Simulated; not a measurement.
# Bands by layer and vacuum level of monolayer ScCl3, part 2 of 3

Aim: the bands that angle-resolved photoemission would see on monolayer ScCl3, and the vacuum level.

DFT, PBEsol, plane-wave PAW, default files, scalar-relativistic.

So far, gap on the k-mesh (eV): step 2 (relaxation) 3.96.

### Step 3. Layer-resolved bands, DOS and potential (continued)

A(k,E), total over k along the path and E. Zero: valence-band maximum.

Ten even steps from '_' (0.08 eV⁻¹) to '@' (6.93 eV⁻¹), each cell a mean:
```
************************************************************
............................................................
========================----================================
++++********######%%%%%%%%%%%%%%######****************++++++
::::::::::::::......................::::::::::::::::::::::::
____________________________________________________________
____________________________________________________________
____________________________________________________________
____________________________________________________________
____________________________________________________________
........................::::................................
################%%%%%%%%%%%%%%%%%%##########################
@@@@@@%%%%%%@@%%%%####********##%%%%@@@@@@%%%%%%%%%%@@@@@@@@
==++++********++++**************++++++****####%%####**++++==
@@@@@@%%%%%%%%@@@@@@@@@@@@@@@@@@@@@@@@@@%%%%%%%%%%%%@@@@@@@@
%%##########################################******########%%
::::::::::::--------------------------::::::::::::::::::::::
____________________________________________________________
____________________________________________________________
____________________________________________________________
____________________________________________________________
____________________________________________________________
```
Columns: k along the path (Å⁻¹) from 0 to 1.55; rows upwards: E (eV) from -5.74 to 6.06.

A(k,E), top over k along the path and E. Zero: valence-band maximum.

Ten even steps from '_' (0.02 eV⁻¹) to '@' (2.39 eV⁻¹), each cell a mean:
```
........::::::::::::::......::::::::::::::::::::::::::::....
____________________________________________________________
____________________________________________________________
............................................................
____________________________________________________________
____________________________________________________________
____________________________________________________________
____________________________________________________________
____________________________________________________________
____________________________________________________________
......................::::::................................
##############%%%%%%%%%%%%%%%%%%%%##########################
@@@@@@%%%%%%%%%%%%##**********####%%@@@@@@%%%%%%%%%%@@@@@@@@
====++******++++++++++++++++++++++++++++**########****++====
%%%%%%######%%%%%%%%%%%%%%%%%%%%%%%%%%%%##########%%%%%%%%%%
######************************************************######
::::::::::::::::::::::::::::::::::::::::::::::::::::::::::::
____________________________________________________________
____________________________________________________________
____________________________________________________________
____________________________________________________________
____________________________________________________________
```
Columns: k along the path (Å⁻¹) from 0 to 1.55; rows upwards: E (eV) from -5.74 to 6.06.

A(k,E), middle over k along the path and E. Zero: valence-band maximum.

Ten even steps from '0' (0.01 eV⁻¹) to '9' (3.82 eV⁻¹), each cell a mean:
```
777777777777777777777777777777
222222221111111112222222222222
666665555554445555556666666666
777777889999999998887777777777
332222222111111112222222223333
000000000000000000000000000000
000000000000000000000000000000
000000000000000000000000000000
000000000000000000000000000000
000000000000000000000000000000
000000000000000000000000000000
111111111111111111111111111111
111111111111111111111111111111
111111111111111111111111111111
222222222222222222222222222222
222222222222222222222222222222
000000000000000000000000000000
000000000000000000000000000000
000000000000000000000000000000
000000000000000000000000000000
000000000000000000000000000000
000000000000000000000000000000
```
Columns: k along the path (Å⁻¹) from 0 to 1.55; rows upwards: E (eV) from -5.74 to 6.06.

Peaks of A(k,E) at the labelled points: for each region the eleven nearest the zero at most, each over 6 % of that point's highest, and the highest may be left out; weight and spread sum the levels within three half widths or 0.3 eV, so near peaks share levels. Peaks of the spectral function, the first 40 of 64 rows:

| point | weight on | E (eV) | A (1/eV) | weight near the peak | rms spread of levels (eV) |
| --- | --- | --- | --- | --- | --- |
| K | total | -2.06 | 6.952 | 9 | 0.303 |
| K | total | -1.76 | 7.367 | 7 | 0.204 |
| K | total | -0.44 | 8.089 | 9 | 0.259 |
| K | total | 3.96 | 4.213 | 4 | 0.202 |
| K | total | 4.36 | 4.49 | 6 | 0.309 |
| K | total | 4.66 | 4.438 | 4 | 0.183 |
| K | total | 5.9 | 6.067 | 4 | 0.062 |
| K | top | -2.06 | 2.203 | 2.826 | 0.304 |
| K | top | -1.74 | 2.288 | 2.18 | 0.203 |
| K | top | -0.44 | 2.829 | 3.105 | 0.253 |
| K | top | 3.96 | 0.471 | 0.374 | 0.175 |
| K | top | 4.66 | 0.311 | 0.265 | 0.198 |
| K | top | 5.92 | 0.673 | 0.45 | 0.065 |
| K | middle | -2.08 | 1.152 | 1.526 | 0.299 |
| K | middle | -1.76 | 1.276 | 1.209 | 0.205 |
| K | middle | -0.58 | 0.832 | 0.941 | 0.282 |
| K | middle | 3.98 | 2.468 | 2.565 | 0.204 |
| K | middle | 4.38 | 3.14 | 3.983 | 0.299 |
| K | middle | 4.66 | 3.118 | 2.878 | 0.179 |
| K | middle | 5.9 | 3.757 | 2.47 | 0.061 |
| Γ | total | -2 | 8.175 | 8 | 0.261 |
| Γ | total | -1.7 | 6.812 | 7 | 0.185 |
| Γ | total | -1 | 5.922 | 4 | 0.241 |
| Γ | total | -0.16 | 6.802 | 6 | 0.171 |
| Γ | total | 4.3 | 7.96 | 6 | 0.108 |
| Γ | total | 5.98 | 6.608 | 4 | 0.002 |
| Γ | top | -2 | 2.649 | 2.529 | 0.248 |
| Γ | top | -1.7 | 2.21 | 2.267 | 0.182 |
| Γ | top | -1 | 1.821 | 1.302 | 0.258 |
| Γ | top | -0.16 | 2.39 | 2.149 | 0.174 |
| Γ | top | 4.3 | 0.662 | 0.474 | 0.104 |
| Γ | top | 5.98 | 0.747 | 0.439 | 0.002 |
| Γ | middle | -2.42 | 0.755 | 0.958 | 0.254 |
| Γ | middle | -2.02 | 1.217 | 1.343 | 0.305 |
| Γ | middle | -1.64 | 1.061 | 1.139 | 0.283 |
| Γ | middle | -0.98 | 1.033 | 0.725 | 0.247 |
| Γ | middle | -0.22 | 0.654 | 0.481 | 0.148 |
| Γ | middle | 4.3 | 5.164 | 4.001 | 0.111 |
| Γ | middle | 5.98 | 4.164 | 2.55 | 0.002 |
| M | total | -2.72 | 2.638 | 3 | 0.26 |

The DOS has structure finer than the step of the table below, so its rows give means over 1 eV, whole bins alone (the curve runs from -28.0 to 7.88 eV). Peaks (eV: height): total -26.4: 46.4, -12.7: 34.7, -2.0: 22.9, 6.0: 25.0; Cl 3p -2.0: 19.9, -0.2: 19.7, 6.0: 4.91; Cl 3s -12.7: 32.7; Sc 3d -2.0: 2.60, 4.0: 11.5, 4.4: 14.3, 6.0: 17.9; Sc 4s -13.2: 1.03, -2.7: 0.836, 7.3: 0.621, 7.7: 0.633.

* holds the states left over by the projection beside any projected weight of its own. The DOS by E, zero at the valence-band maximum; means over each step; values in states/eV/cell:

| E (eV) | total | Cl 3p | Cl 3s | Sc 3d | Sc 4s | Sc 4p* | Sc 3p |
| --- | --- | --- | --- | --- | --- | --- | --- |
| -27 | 1.51 | 0.0135 | 0.00726 | 4.3e-4 | 7.2e-4 | 0 | 1.48 |
| -26 | 10.5 | 0.0899 | 0.0383 | 0.00274 | 0.00491 | 0 | 10.4 |
| -25 | 0 | 0 | 0 | 0 | 0 | 0 | 0 |
| -24 | 0 | 0 | 0 | 0 | 0 | 0 | 0 |
| -23 | 0 | 0 | 0 | 0 | 0 | 0 | 0 |
| -22 | 0 | 0 | 0 | 0 | 0 | 0 | 0 |
| -21 | 0 | 0 | 0 | 0 | 0 | 0 | 0 |
| -20 | 0 | 0 | 0 | 0 | 0 | 0 | 0 |
| -19 | 0 | 0 | 0 | 0 | 0 | 0 | 0 |
| -18 | 0 | 0 | 0 | 0 | 0 | 0 | 0 |
| -17 | 0 | 0 | 0 | 0 | 0 | 0 | 0 |
| -16 | 0 | 0 | 0 | 0 | 0 | 0 | 0 |
| -15 | 0 | 0 | 0 | 0 | 0 | 0 | 0 |
| -14 | 0.0169 | 9.3e-5 | 0.0132 | 2.4e-5 | 0.00362 | 1.1e-5 | 0 |
| -13 | 11.5 | 0.0428 | 10.6 | 0.379 | 0.469 | 0.0553 | 0 |
| -12 | 0.447 | 0.00120 | 0.425 | 0.0167 | 4.4e-4 | 0.00244 | 0 |
| -11 | 0 | 0 | 0 | 0 | 0 | 0 | 0 |
| -10 | 0 | 0 | 0 | 0 | 0 | 0 | 0 |
| -9 | 0 | 0 | 0 | 0 | 0 | 0 | 0 |
| -8 | 0 | 0 | 0 | 0 | 0 | 0 | 0 |
| -7 | 0 | 0 | 0 | 0 | 0 | 0 | 0 |
| -6 | 0 | 0 | 0 | 0 | 0 | 0 | 0 |
| -5 | 0 | 0 | 0 | 0 | 0 | 0 | 0 |
| -4 | 0 | 0 | 0 | 0 | 0 | 0 | 0 |
| -3 | 2.22 | 1.81 | 0.0417 | 0.131 | 0.227 | 0.0145 | 0 |
| -2 | 14.1 | 11.9 | 0.120 | 1.71 | 0.143 | 0.172 | 0 |
| -1 | 10.3 | 9.36 | 0.0618 | 0.743 | 0.0381 | 0.0798 | 0 |
| 0 | 9.43 | 9.16 | 0.0136 | 0.193 | 0.0114 | 0.0536 | 0 |
| 1 | 0 | 0 | 0 | 0 | 0 | 0 | 0 |
| 2 | 0 | 0 | 0 | 0 | 0 | 0 | 0 |
| 3 | 0 | 0 | 0 | 0 | 0 | 0 | 0 |
| 4 | 8.14 | 0.856 | 0.00935 | 7.03 | 0.0250 | 0.216 | 0 |
| 5 | 3.86 | 0.372 | 0.00271 | 3.39 | 0.0237 | 0.0761 | 0 |
| 6 | 8.00 | 1.56 | 0.302 | 5.73 | 0.00921 | 0.397 | 0 |
| 7 | 0.407 | 0.0209 | 0.0453 | 0.00121 | 0.192 | 0.147 | 0 |

Sums over each group's atoms; a table of it gives point samples, which can step over narrow peaks. The DOS of the group by E, zero at the valence-band maximum; values in states/eV:

| E (eV) | layer 1: Cl 3p | layer 3: Cl 3p | layer 1: Cl 3s | layer 3: Cl 3s | layer 2: Sc 3d | layer 2: Sc 4s | layer 2: Sc 3p |
| --- | --- | --- | --- | --- | --- | --- | --- |
| -15.0 | 0 | 0 | 0 | 0 | 0 | 0 | 0 |
| -12.5 | 0.0175 | 0.0175 | 6.27 | 6.27 | 0.522 | 0.0212 | 0 |
| -10.0 | 0 | 0 | 0 | 0 | 0 | 0 | 0 |
| -7.5 | 0 | 0 | 0 | 0 | 0 | 0 | 0 |
| -5.0 | 0 | 0 | 0 | 0 | 0 | 0 | 0 |
| -2.5 | 2.45 | 2.45 | 0.0896 | 0.0896 | 0.416 | 0.464 | 0 |
| 0.0 | 4.37 | 4.37 | 0.00372 | 0.00372 | 0.137 | 0.00599 | 0 |
| 2.5 | 0 | 0 | 0 | 0 | 0 | 0 | 0 |
| 5.0 | 0.0281 | 0.0281 | 1.9e-4 | 1.9e-4 | 0.526 | 0.00386 | 0 |
| 7.5 | 0.0166 | 0.0166 | 0.0273 | 0.0273 | 0.00468 | 0.264 | 0 |

This run's widths, added to any smearing of the DOS itself: Gaussian 0.1 eV, Lorentzian 0.2 eV plus 0.08 an eV of depth. Table of intensity by binding energy, zero at the valence-band maximum; values in % of the maximum within 13 eV:

| binding energy (eV) | 21.2 eV | 40.8 eV | 600 eV | 1486.7 eV | 9251.7 eV |
| --- | --- | --- | --- | --- | --- |
| -1 | 2.84 | 2.09 | 3.06 | 2.45 | 0.628 |
| 0 | 60.9 | 30.3 | 61.0 | 46.3 | 8.12 |
| 1 | 62.5 | 54.9 | 61.4 | 46.8 | 9.19 |
| 2 | 86.3 | 95.6 | 82.9 | 62.7 | 12.2 |
| 3 | 13.3 | 12.3 | 13.9 | 11.2 | 3.22 |
| 4 | 2.16 | 2.29 | 2.64 | 2.34 | 0.938 |
| 5 | 0.958 | 1.18 | 1.56 | 1.57 | 0.868 |
| 6 | 0.551 | 0.863 | 1.31 | 1.49 | 1.01 |
| 7 | 0.360 | 0.803 | 1.35 | 1.70 | 1.32 |
| 8 | 0.255 | 0.913 | 1.61 | 2.20 | 1.86 |
| 9 | 0.190 | 1.25 | 2.23 | 3.21 | 2.89 |
| 10 | 0.147 | 2.09 | 3.66 | 5.50 | 5.19 |
| 11 | 0.117 | 4.67 | 7.89 | 12.3 | 12.0 |
| 12 | - | 17.2 | 28.2 | 44.7 | 44.5 |
| 13 | - | 33.4 | 55.4 | 88.1 | 88.1 |
| 14 | - | 8.61 | 14.9 | 23.5 | 23.1 |
| 15 | - | 2.99 | 5.62 | 8.48 | 7.98 |
| 16 | - | 1.48 | 3.26 | 4.62 | 4.00 |
| 17 | - | 0.887 | 2.46 | 3.23 | 2.47 |
| 18 | - | 0.593 | 2.23 | 2.70 | 1.76 |
| 19 | - | 0.425 | 2.32 | 2.60 | 1.40 |
| 20 | - | 0.321 | 2.69 | 2.84 | 1.26 |
| 21 | - | 0.252 | 3.43 | 3.46 | 1.26 |
| 22 | - | 0.203 | 4.79 | 4.69 | 1.46 |
| 23 | - | 0.168 | 7.47 | 7.16 | 1.97 |
| 24 | - | 0.141 | 13.4 | 12.7 | 3.21 |
| 25 | - | 0.120 | 28.7 | 27.0 | 6.51 |
| 26 | - | - | 61.9 | 58.2 | 13.7 |
| 27 | - | - | 53.1 | 49.9 | 11.8 |
| 28 | - | - | - | - | - |

Maxima picked by a test of local sharpness, so broad peaks and shoulders can be missing; peaks within 0.45 eV of a curve's cut are left out. Valence peaks, by row:

| photon energy (eV) | binding energy (eV) | height (% of the maximum within 13 eV) | main shell | its share (%) |
| --- | --- | --- | --- | --- |
| 21.2 | 1.94 | 87.55 | Cl 3p | 89.6 |
| 21.2 | 0.2405 | 100 | Cl 3p | 97.86 |
| 40.8 | 12.74 | 38.41 | Cl 3s | 77.58 |
| 40.8 | 1.841 | 100 | Sc 3d | 72.05 |
| 40.8 | 0.8905 | 56.35 | Sc 3d | 57.83 |
| 40.8 | 0.6405 | 55.62 | Cl 3p | 51.85 |
| 600 | 26.39 | 68.16 | Sc 3p | 99.29 |
| 600 | 12.74 | 62.81 | Cl 3s | 97.74 |
| 600 | 1.94 | 83.89 | Cl 3p | 94.09 |
| 600 | 0.2405 | 100 | Cl 3p | 98.47 |
| 1487 | 26.39 | 64.08 | Sc 3p | 99.05 |
| 1487 | 12.74 | 100 | Cl 3s | 98.7 |
| 1487 | 1.94 | 63.27 | Cl 3p | 94.4 |
| 1487 | 0.2405 | 75.85 | Cl 3p | 98.24 |
| 9252 | 26.39 | 15.11 | Sc 3p | 96.8 |
| 9252 | 12.74 | 100 | Cl 3s | 99.19 |
| 9252 | 1.99 | 12.27 | Cl 3p | 80.26 |
| 9252 | 0.2905 | 13.3 | Cl 3p | 92.29 |

From the valence-band maximum. Planar mean, electrostatic potential against z:

| z (Å) | planar mean, electrostatic potential (eV) |
| --- | --- |
| 0.0 | 8.15 |
| 0.5 | 8.15 |
| 1.0 | 8.15 |
| 1.5 | 8.15 |
| 2.0 | 8.15 |
| 2.5 | 8.15 |
| 3.0 | 8.15 |
| 3.5 | 8.15 |
| 4.0 | 8.15 |
| 4.5 | 8.15 |
| 5.0 | 8.15 |
| 5.5 | 8.12 |
| 6.0 | 7.96 |
| 6.5 | 7.04 |
| 7.0 | 2.24 |
| 7.5 | -2.85 |
| 8.0 | -1.62 |
| 8.5 | -0.571 |
| 9.0 | -2.65 |
| 9.5 | -0.236 |
| 10.0 | -2.17 |
| 10.5 | -2.42 |
| 11.0 | 3.45 |
| 11.5 | 7.34 |
| 12.0 | 8.01 |
| 12.5 | 8.13 |
| 13.0 | 8.15 |
| 13.5 | 8.15 |
| 14.0 | 8.15 |
| 14.5 | 8.15 |
| 15.0 | 8.15 |
| 15.5 | 8.15 |
| 16.0 | 8.15 |
| 16.5 | 8.15 |
| 17.0 | 8.15 |
| 17.5 | 8.15 |

The intensity has structure finer than the step of the table below, so its rows give means over 1 eV, whole bins alone (the curve runs from -28.0 to 1.38 eV). Peaks (eV: height): Cl K-beta -0.4: 99.9; Cl K-beta, E along x -1.8: 87.4, -0.4: 95.9; Cl K-beta, E along y -1.8: 87.4, -0.4: 95.9; Cl K-beta, E along z -0.5: 109; Cl L2,3 -12.7: 99.8.

Shapes are the site's partial DOS without matrix elements, which overweights lines from ligand s bands. The intensity by emission energy less the core level's binding energy, zero at the valence-band maximum; means over each step; values in % of the unpolarised maximum:

| emission energy less the core level's binding energy (eV) | Cl K-beta | Cl K-beta, E along x | Cl K-beta, E along y | Cl K-beta, E along z | Cl L2,3 | Sc L-alpha |
| --- | --- | --- | --- | --- | --- | --- |
| -27 | 0.234 | 0.237 | 0.237 | 0.228 | 0.352 | 0.0740 |
| -26 | 0.256 | 0.261 | 0.261 | 0.246 | 0.400 | 0.0835 |
| -25 | 0.177 | 0.180 | 0.180 | 0.170 | 0.329 | 0.0667 |
| -24 | 0.126 | 0.128 | 0.128 | 0.123 | 0.320 | 0.0616 |
| -23 | 0.108 | 0.109 | 0.109 | 0.106 | 0.357 | 0.0657 |
| -22 | 0.103 | 0.104 | 0.104 | 0.102 | 0.425 | 0.0750 |
| -21 | 0.106 | 0.106 | 0.106 | 0.105 | 0.526 | 0.0892 |
| -20 | 0.112 | 0.113 | 0.113 | 0.112 | 0.676 | 0.110 |
| -19 | 0.123 | 0.123 | 0.123 | 0.122 | 0.908 | 0.141 |
| -18 | 0.136 | 0.136 | 0.136 | 0.136 | 1.29 | 0.191 |
| -17 | 0.154 | 0.153 | 0.153 | 0.155 | 1.97 | 0.278 |
| -16 | 0.178 | 0.176 | 0.176 | 0.181 | 3.39 | 0.451 |
| -15 | 0.213 | 0.209 | 0.209 | 0.222 | 7.20 | 0.889 |
| -14 | 0.282 | 0.268 | 0.268 | 0.310 | 23.4 | 2.56 |
| -13 | 0.391 | 0.361 | 0.361 | 0.451 | 80.6 | 8.97 |
| -12 | 0.395 | 0.379 | 0.379 | 0.428 | 47.2 | 5.96 |
| -11 | 0.410 | 0.406 | 0.406 | 0.416 | 11.4 | 1.60 |
| -10 | 0.488 | 0.490 | 0.490 | 0.484 | 4.60 | 0.728 |
| -9 | 0.618 | 0.624 | 0.624 | 0.607 | 2.47 | 0.482 |
| -8 | 0.820 | 0.830 | 0.830 | 0.800 | 1.54 | 0.415 |
| -7 | 1.15 | 1.17 | 1.17 | 1.12 | 1.06 | 0.443 |
| -6 | 1.75 | 1.78 | 1.78 | 1.68 | 0.774 | 0.574 |
| -5 | 3.02 | 3.10 | 3.10 | 2.85 | 0.600 | 0.923 |
| -4 | 6.83 | 7.14 | 7.14 | 6.19 | 0.514 | 2.09 |
| -3 | 27.6 | 29.1 | 29.1 | 24.5 | 1.22 | 13.8 |
| -2 | 75.4 | 77.8 | 77.8 | 70.7 | 2.09 | 77.7 |
| -1 | 83.8 | 80.2 | 80.2 | 91.0 | 1.37 | 47.7 |
| 0 | 67.6 | 66.3 | 66.3 | 70.2 | 0.523 | 14.6 |

Window up to 7.9 eV. Shell moments, by row:

| element | shell | occupied states an atom | centre of occupied part (eV) | rms width of occupied part (eV) | centre up to the window's top (eV) | rms width up to the window's top (eV) |
| --- | --- | --- | --- | --- | --- | --- |
| Cl | 3s | 1.883 | -12.59 | 1.813 | -11.95 | 3.869 |
| Cl | 3p | 5.398 | -1.299 | 1.696 | -0.769 | 2.429 |
| Sc | 4s | 0.4487 | -8.168 | 5.557 | -2.807 | 8.597 |
| Sc | 3p | 5.92 | -26.37 | 0.09015 | -26.37 | 0.09015 |
| Sc | 4p* | 0.1887 | -3.18 | 4.122 | 4.303 | 4.586 |
| Sc | 3d | 1.591 | -3.001 | 3.785 | 3.603 | 3.387 |

Shapes are the site's partial DOS without matrix elements, which overweights lines from ligand s bands. Emission peaks, by row:

| line | energy (eV) | height (%) |
| --- | --- | --- |
| Cl K-beta | -1.841 | 84.54 |
| Cl K-beta | -0.4405 | 100 |
| Cl K-beta, E along x | -1.841 | 87.53 |
| Cl K-beta, E along x | -0.3905 | 95.96 |
| Cl K-beta, E along y | -1.841 | 87.53 |
| Cl K-beta, E along y | -0.3905 | 95.96 |
| Cl K-beta, E along z | -1.891 | 78.59 |
| Cl K-beta, E along z | -0.5405 | 109 |
| Cl L2,3 | -12.74 | 100 |
| Sc L-alpha | -12.69 | 11.47 |
| Sc L-alpha | -1.841 | 100 |

The spectra weight each projected shell by its atomic cross section (Dirac–Hartree–Slater) and angular factor, for unpolarised light with the analyser at 90° from the beam. Broadening, on top of any smearing of the DOS itself: a Gaussian of 0.1 eV and a Lorentzian of 0.2 eV plus 0.08 times the binding energy (full widths), Fermi edge at 77 K. Each atom is damped by exp[−depth/(λ cos θ)], θ = 0° from the normal, λ from the universal curve. Curves are cut 10 eV under the photon energy, above any shell that the free atom's threshold puts out of reach, or at the lower edge of the window: 11.2 eV at 21.2 eV, 25.3 eV at 40.8 eV, 28 eV at 600 eV, 28 eV at 1486.7 eV and 28 eV at 9251.7 eV. A star in tables and legends marks shells that hold the states left over by the projection (0.4 % of the filled ones), a stand-in for orbitals that the files don't project on. Dipole terms alone, which is rough above 3 keV; no background, satellites or final-state effects.

How the area divides among the shells (%):

| shell | 21.2 eV | 40.8 eV | 600 eV | 1486.7 eV | 9251.7 eV |
| --- | --- | --- | --- | --- | --- |
| Cl 3s | 0.0 | 23.2 | 23.7 | 37.2 | 74.2 |
| Cl 3p | 93.3 | 27.6 | 38.5 | 28.5 | 9.3 |
| Sc 3p | 0.0 | 0.0 | 36.4 | 33.4 | 15.3 |
| Sc 3d | 6.7 | 48.6 | 1.1 | 0.4 | 0.0 |

Run time: 17 s on 4 threads of AMD EPYC 7B13 (Zen 3), shared host (SCF, states at listed k-points, fields at the nuclei and DOS, PBEsol, ScCl3, 8 atoms, k-mesh 6×6×1, cutoff 420 eV).

(Part 2 of 3 ends here.)

[Logs are printed without paths, hosts, clocks, repeated set-up lines and the standing remarks that a program may print on its own settings, such as how far it seeks lower states.]

[Hosts, paths, dates, database ids (printed as entryN), source tags and the programs' standing remarks are cut or masked in the printed files.]

[Maps of the electrostatic potential energy from the program leave out the sawtooth potential of an applied field or a dipole correction, so their vacuum need not be flat; work functions include it.]
